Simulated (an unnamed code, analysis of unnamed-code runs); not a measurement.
**LaNbO4 (C2/c): the host for defect calculations**

Aim: the runs on the perfect crystal LaNbO4 (C2/c) that a defect calculation needs first.

Method: plane-wave PAW DFT, LDA; single point of the host's primitive cell on a dense mesh, in the first sound run; inputs show where later runs differ, in the unnamed code.

## 1. The starting structure

The structure is monoclinic, space group C2/c (No. 15). The conventional cell has a = 7.158 Å, b = 11.267 Å, c = 5.101 Å, α = 90.00°, β = 129.75°, γ = 90.00°. Nearest to La lie 8 O at 2.40 to 2.54 Å. Nearest to Nb lie 6 O at 1.85 to 2.34 Å. Nearest to O lie 2 Nb at 1.93 to 2.34 Å and 2 La at 2.45 to 2.54 Å. Nearest to O lie 1 Nb at 1.85 Å and 2 La at 2.40 to 2.46 Å. Farther neighbours and most contacts between anions are not listed.

## 2. Primitive cell on a dense mesh

A dense mesh gives the host's converged energy, against which the supercell's sampling is tested.

dense/input.yaml reads:

```yaml
crystal:
  lattice:
    - [3.5788235205, -5.6333765809, 0.0346514704]
    - [3.5788235205, 5.6333765809, 0.0346514704]
    - [-3.2996859338, 0.0, 3.8901159243]
  atoms:
    - { symbol: La, position: [0.6314515945, 0.3685484055, 0.75] }
    - { symbol: La, position: [0.3685484055, 0.6314515945, 0.25] }
    - { symbol: Nb, position: [0.0981265334, 0.9018734666, 0.75] }
    - { symbol: Nb, position: [0.9018734666, 0.0981265334, 0.25] }
    - { symbol: O, position: [0.7984677416, 0.7375102928, 0.3019856991] }
    - { symbol: O, position: [0.2624897072, 0.2015322584, 0.1980143009] }
    - { symbol: O, position: [0.2015322584, 0.2624897072, 0.6980143009] }
    - { symbol: O, position: [0.7375102928, 0.7984677416, 0.8019856991] }
    - { symbol: O, position: [0.0562581468, 0.6451411197, 0.8380141581] }
    - { symbol: O, position: [0.3548588803, 0.9437418532, 0.6619858419] }
    - { symbol: O, position: [0.9437418532, 0.3548588803, 0.1619858419] }
    - { symbol: O, position: [0.6451411197, 0.0562581468, 0.3380141581] }
basis:
  ecutwfc: 520
  xc_grid: 2
hamiltonian:
  xc: lda
kpoints:
  mp_grid: { grid: [6, 6, 7] }
scf:
  occupations: { method: fermi_dirac, width: 0.01 }
  max_iter: 80
```

The run is started by

```console
$ dft run input.yaml --threads 4 --pin off --max-ram 7536MiB --backend cpu --events-out ev --progress --plain --runs-dir out
```

Numbers of over 12 decimals in the logs are rounded to 6 here.

The log of the run:

```text
Engine: dft, x86_64-unknown-linux-gnu
Pseudopotentials: kind: paw
Pseudopotential: La, paw, valence charge 11, recommended cutoff 420 eV (normal), La.paw
Pseudopotential: Nb, paw, valence charge 13, recommended cutoff 420 eV (normal), Nb.paw
Pseudopotential: O, paw, valence charge 6, recommended cutoff 420 eV (normal), O.paw
Functional definition: SPW92
  exchange = slater_x
  correlation = pw_c
Crystal: 12 atoms, lattice volume = 158.144 Å³
Basis set: ecut = 520 eV, 4271 PW (Γ), exchange–correlation on 100×100×80 points (8 copies of the dense FFT grid, shifted against one another)
Bands: 60, of which v1, the nominal top of the filled ones, is band 48 counted from 1 (47 counted from 0)
Symmetry: 4 space group operations
Space group: C2/c (ITA 15), of the structure as read, at distance tolerance 5.4e-5 Å
k-points: 76 of 252
Non-local potential: La, projectors of the file, l = 0: 3, l = 1: 2, l = 2: 2, l = 3: 3
Non-local potential: Nb, projectors of the file, l = 0: 3, l = 1: 2, l = 2: 2, l = 3: 1
Non-local potential: O, projectors of the file, l = 0: 2, l = 1: 2, l = 2: 1
PAW form: soft (Blöchl's): semilocal exchange-correlation on the pseudo side does not see the compensation charge
PAW frozen core: La, regenerated for the run's functional, and the local potential with it (the file was generated under x = pbe(κ = 0.804, μ = 0.219515), c = pbe(β = 0.066725))
PAW frozen core: Nb, regenerated for the run's functional, and the local potential with it (the file was generated under x = pbe(κ = 0.804, μ = 0.219515), c = pbe(β = 0.066725))
PAW frozen core: O, regenerated for the run's functional, and the local potential with it (the file was generated under x = pbe(κ = 0.804, μ = 0.219515), c = pbe(β = 0.066725))
PAW one-centre angular grid: La, 590 points (default); XC on 64 Gauss nodes
PAW one-centre angular grid: Nb, 590 points (default); XC on 64 Gauss nodes
PAW one-centre angular grid: O, 110 points (default); XC on 64 Gauss nodes
Initial density: superposition of atomic densities (neutral atoms: chi_scale 0, normalization atom), corrected by the library's trained network
Initial wavefunctions: pseudopotential atomic-orbital guess
Functional: x = slater, c = lda
SCF iter   1: F=—  HF=-25498.178189 eV  |F-HF|=—  |Δ(HF+E_count)|=         —  Δρ=1.74e-2  dr2=4.44e-1  ethr=1.77e-3  ⟨swp⟩=6.8  Hψ=18917  notcnv=0  defer=10
preconditioner: auto → Resta (q_TF=auto, 2.511 Å⁻¹)  ε∞=6.0  [insulator: Δε(μ)=3.324 eV  Ē_g=11.553 eV  σ=0.010 eV  W_gap=1.00  n_scr=36 (ndim 8)  ℏωp=25.7 eV  f_vac=0.026  D(μ)=0.00/eV (n_scr^D=0)  ε∞_Penn≈6.0]
SCF iter   2: F=—  HF=-25498.087613 eV  |F-HF|=—  |Δ(HF+E_count)|=   9.06e-2  Δρ=6.45e-3  dr2=4.19e-2  ethr=4.62e-4  ⟨swp⟩=2.8  Hψ=8535  notcnv=0  defer=578
SCF iter   3: F=—  HF=-25498.079350 eV  |F-HF|=—  |Δ(HF+E_count)|=   8.26e-3  Δρ=2.67e-3  dr2=6.68e-3  ethr=4.37e-5  ⟨swp⟩=2.9  Hψ=6334  notcnv=0  defer=198
automatic band count: iteration 3 solves 55 bands in place of 60: the levels show a gap, and the empty bands left out lie too high to hold charge; the band table lists the bands solved (type scf.n_extra_bands for more)
SCF iter   4: F=—  HF=-25498.077857 eV  |F-HF|=—  |Δ(HF+E_count)|=   1.49e-3  Δρ=8.38e-4  dr2=1.09e-3  ethr=6.96e-6  ⟨swp⟩=3.1  Hψ=6584  notcnv=0  defer=198
SCF iter   5: F=—  HF=-25498.077669 eV  |F-HF|=—  |Δ(HF+E_count)|=   1.89e-4  Δρ=2.79e-4  dr2=1.29e-4  ethr=1.13e-6  ⟨swp⟩=2.0  Hψ=6829  notcnv=0  defer=198
SCF iter   6: F=—  HF=-25498.077655 eV  |F-HF|=—  |Δ(HF+E_count)|=   1.39e-5  Δρ=8.30e-5  dr2=1.30e-5  ethr=1.34e-7  ⟨swp⟩=2.0  Hψ=6231  notcnv=0  defer=198
SCF iter   7: F=—  HF=-25498.077657 eV  |F-HF|=—  |Δ(HF+E_count)|=   2.59e-6  Δρ=1.43e-5  dr2=4.10e-7  ethr=1.35e-8  ⟨swp⟩=2.5  Hψ=6892  notcnv=0  defer=198
SCF iter   8: F=-25498.077657 eV  HF=-25498.077657 eV  |F-HF|=4.62e-9  |Δ(HF+E_count)|=   1.58e-7  Δρ=2.70e-6  dr2=1.68e-8  ethr=1.65e-10  ⟨swp⟩=2.1  Hψ=8150  notcnv=0
SCF 1 converged in 8 iterations: F = -25498.077657 eV  dr2 = 1.68e-8
  greatest PAW one-centre occupation: 0.998 electrons in one spin orbital (limit 2), on the Nb atom at site 3 (counted from 0), in its partial waves of l = 0
SCF converged after 8 iterations
Free energy (F): -25498.077657 eV
Harris-Foulkes:  -25498.077657 eV  (|F-HF|=4.62e-9)
Internal energy: -25498.077657 eV  (E = F + TS)
E sigma→0 (E₀):  -25498.077657 eV
Fermi energy:    11.152076 eV
--- Per-component energies (eV) ---
  E_band       = -312.560493
  E_kinetic    = 2574.698159
  E_local      = -5340.149067  (includes V_loc(G=0)·N_el)
  E_nonlocal   = 841.125709
  E_hartree    = 1866.379849
  E_xc         = -1209.571933
  E_vxc        = -1470.995726  (∫ρ·V_xc dr)
  E_paw        = -17594.529205  (= ΣΔE_a)
  E_vpaw       = -650.006457  (= ΣTr[D̂ρ^β])
  E_aug_tail   = 0.006166  (compensation charges beyond the density's cutoff)
  E_ewald      = -6638.309529
  E_core_change = 2.272193  (= ΣΔE_core)
  E_smearing   = -0.000000  (= −TS)
  E_closure    = -0.000000  (closes the sum)
  Σ components = -25498.077657   (vs F -25498.077657, Δ=0.00e0)
```

It took 14 s on 4 threads of AMD EPYC 7R43, shared host; peak memory 1.1 GiB; 48 s of CPU time.

## 3. Self-consistent run

This step: plane-wave PAW DFT, LDA; single point of the defect-free supercell, a test of its k-points (unnamed code).

System of this step: LaNbO4 (C2/c). The cell holds 48 atoms: 8 La, 8 Nb and 32 O. Cell: a = 7.158 Å, b = 11.267 Å, c = 10.202 Å, α = 90.0°, β = 129.8°, γ = 90.0°.

pristine.sampling/input.yaml reads:

```yaml
crystal:
  lattice:
    - [7.157647041, 0.0, 0.0693029407]
    - [0.0, 11.2667531618, 0.0]
    - [-6.5993718676, 0.0, 7.7802318486]
  atoms:
    - { symbol: La, position: [0.0, 0.3685484055, 0.375] }
    - { symbol: La, position: [0.5, 0.8685484055, 0.375] }
    - { symbol: La, position: [0.0, 0.6314515945, 0.125] }
    - { symbol: La, position: [0.5, 0.1314515945, 0.125] }
    - { symbol: Nb, position: [0.0, 0.9018734666, 0.375] }
    - { symbol: Nb, position: [0.5, 0.4018734666, 0.375] }
    - { symbol: Nb, position: [0.0, 0.0981265334, 0.125] }
    - { symbol: Nb, position: [0.5, 0.5981265334, 0.125] }
    - { symbol: O, position: [0.2679890172, 0.4695212756, 0.1509928496] }
    - { symbol: O, position: [0.7679890172, 0.9695212756, 0.1509928496] }
    - { symbol: O, position: [0.2320109828, 0.9695212756, 0.0990071504] }
    - { symbol: O, position: [0.7320109828, 0.4695212756, 0.0990071504] }
    - { symbol: O, position: [0.2320109828, 0.0304787244, 0.3490071505] }
    - { symbol: O, position: [0.7320109828, 0.5304787244, 0.3490071505] }
    - { symbol: O, position: [0.2679890172, 0.5304787244, 0.4009928495] }
    - { symbol: O, position: [0.7679890172, 0.0304787244, 0.4009928495] }
    - { symbol: O, position: [0.3506996332, 0.2944414864, 0.419007079] }
    - { symbol: O, position: [0.8506996332, 0.7944414864, 0.419007079] }
    - { symbol: O, position: [0.1493003668, 0.7944414864, 0.330992921] }
    - { symbol: O, position: [0.6493003668, 0.2944414864, 0.330992921] }
    - { symbol: O, position: [0.1493003668, 0.2055585136, 0.080992921] }
    - { symbol: O, position: [0.6493003668, 0.7055585136, 0.080992921] }
    - { symbol: O, position: [0.3506996332, 0.7055585136, 0.169007079] }
    - { symbol: O, position: [0.8506996332, 0.2055585136, 0.169007079] }
    - { symbol: La, position: [0.0, 0.3685484055, 0.875] }
    - { symbol: La, position: [0.5, 0.8685484055, 0.875] }
    - { symbol: La, position: [0.0, 0.6314515945, 0.625] }
    - { symbol: La, position: [0.5, 0.1314515945, 0.625] }
    - { symbol: Nb, position: [0.0, 0.9018734666, 0.875] }
    - { symbol: Nb, position: [0.5, 0.4018734666, 0.875] }
    - { symbol: Nb, position: [0.0, 0.0981265334, 0.625] }
    - { symbol: Nb, position: [0.5, 0.5981265334, 0.625] }
    - { symbol: O, position: [0.2679890172, 0.4695212756, 0.6509928496] }
    - { symbol: O, position: [0.7679890172, 0.9695212756, 0.6509928496] }
    - { symbol: O, position: [0.2320109828, 0.9695212756, 0.5990071504] }
    - { symbol: O, position: [0.7320109828, 0.4695212756, 0.5990071504] }
    - { symbol: O, position: [0.2320109828, 0.0304787244, 0.8490071505] }
    - { symbol: O, position: [0.7320109828, 0.5304787244, 0.8490071505] }
    - { symbol: O, position: [0.2679890172, 0.5304787244, 0.9009928496] }
    - { symbol: O, position: [0.7679890172, 0.0304787244, 0.9009928496] }
    - { symbol: O, position: [0.3506996332, 0.2944414864, 0.919007079] }
    - { symbol: O, position: [0.8506996332, 0.7944414864, 0.919007079] }
    - { symbol: O, position: [0.1493003668, 0.7944414864, 0.830992921] }
    - { symbol: O, position: [0.6493003668, 0.2944414864, 0.830992921] }
    - { symbol: O, position: [0.1493003668, 0.2055585136, 0.580992921] }
    - { symbol: O, position: [0.6493003668, 0.7055585136, 0.580992921] }
    - { symbol: O, position: [0.3506996332, 0.7055585136, 0.669007079] }
    - { symbol: O, position: [0.8506996332, 0.2055585136, 0.669007079] }
basis:
  ecutwfc: 520
  xc_grid: 2
hamiltonian:
  xc: lda
kpoints:
  mp_grid: { grid: [1, 1, 1] }
scf:
  occupations: { method: fermi_dirac, width: 0.01 }
  max_iter: 80
```

The log of the run:

```text
[...]
Crystal: 48 atoms, lattice volume = 632.578 Å³
Basis set: ecut = 520 eV, 17039 PW (Γ), exchange–correlation on 108×180×160 points (8 copies of the dense FFT grid, shifted against one another)
Bands: 240, of which v1, the nominal top of the filled ones, is band 192 counted from 1 (191 counted from 0)
Symmetry: 16 space group operations
[...]
k-points: 1
[...]
SCF iter   1: F=—  HF=-101990.891539 eV  |F-HF|=—  |Δ(HF+E_count)|=         —  Δρ=1.57e-2  dr2=1.37e0  ethr=1.77e-3  ⟨swp⟩=7.0  Hψ=965  notcnv=0  defer=13
[...]
SCF iter   8: F=-101990.564464 eV  HF=-101990.564464 eV  |F-HF|=4.90e-8  |Δ(HF+E_count)|=   8.25e-7  Δρ=3.38e-6  dr2=1.00e-7  ethr=1.65e-10  ⟨swp⟩=3.0  Hψ=426  notcnv=0
SCF 1 converged in 8 iterations: F = -101990.564464 eV  dr2 = 1.00e-7
[...]
SCF converged after 8 iterations
Free energy (F): -101990.564464 eV
[...]
Internal energy: -101990.564464 eV  (E = F + TS)
E sigma→0 (E₀):  -101990.564464 eV
Fermi energy:    11.161231 eV
[...]
```

Wall time 4.8 s (4 threads); peak memory 1 GiB; 17 s of CPU time.

This step gave:

| Quantity | Value |
| --- | --- |
| energy over dense mesh | 0.03638 eV/atom |

[end of part 1 of 3]

[Logs are printed without paths, hosts, clocks, repeated set-up lines and the standing remarks that a program may print on its own settings, such as how far it seeks lower states.]

[Hosts, paths, dates, database ids (printed as entryN), source tags and the programs' standing remarks are cut or masked in the printed files.]

[Runs of the host that timed out are not shown.]

[For some hosts the program warned that the k-mesh of the response run may be too coarse for force constants and the static dielectric constant; such warnings are not always shown.]
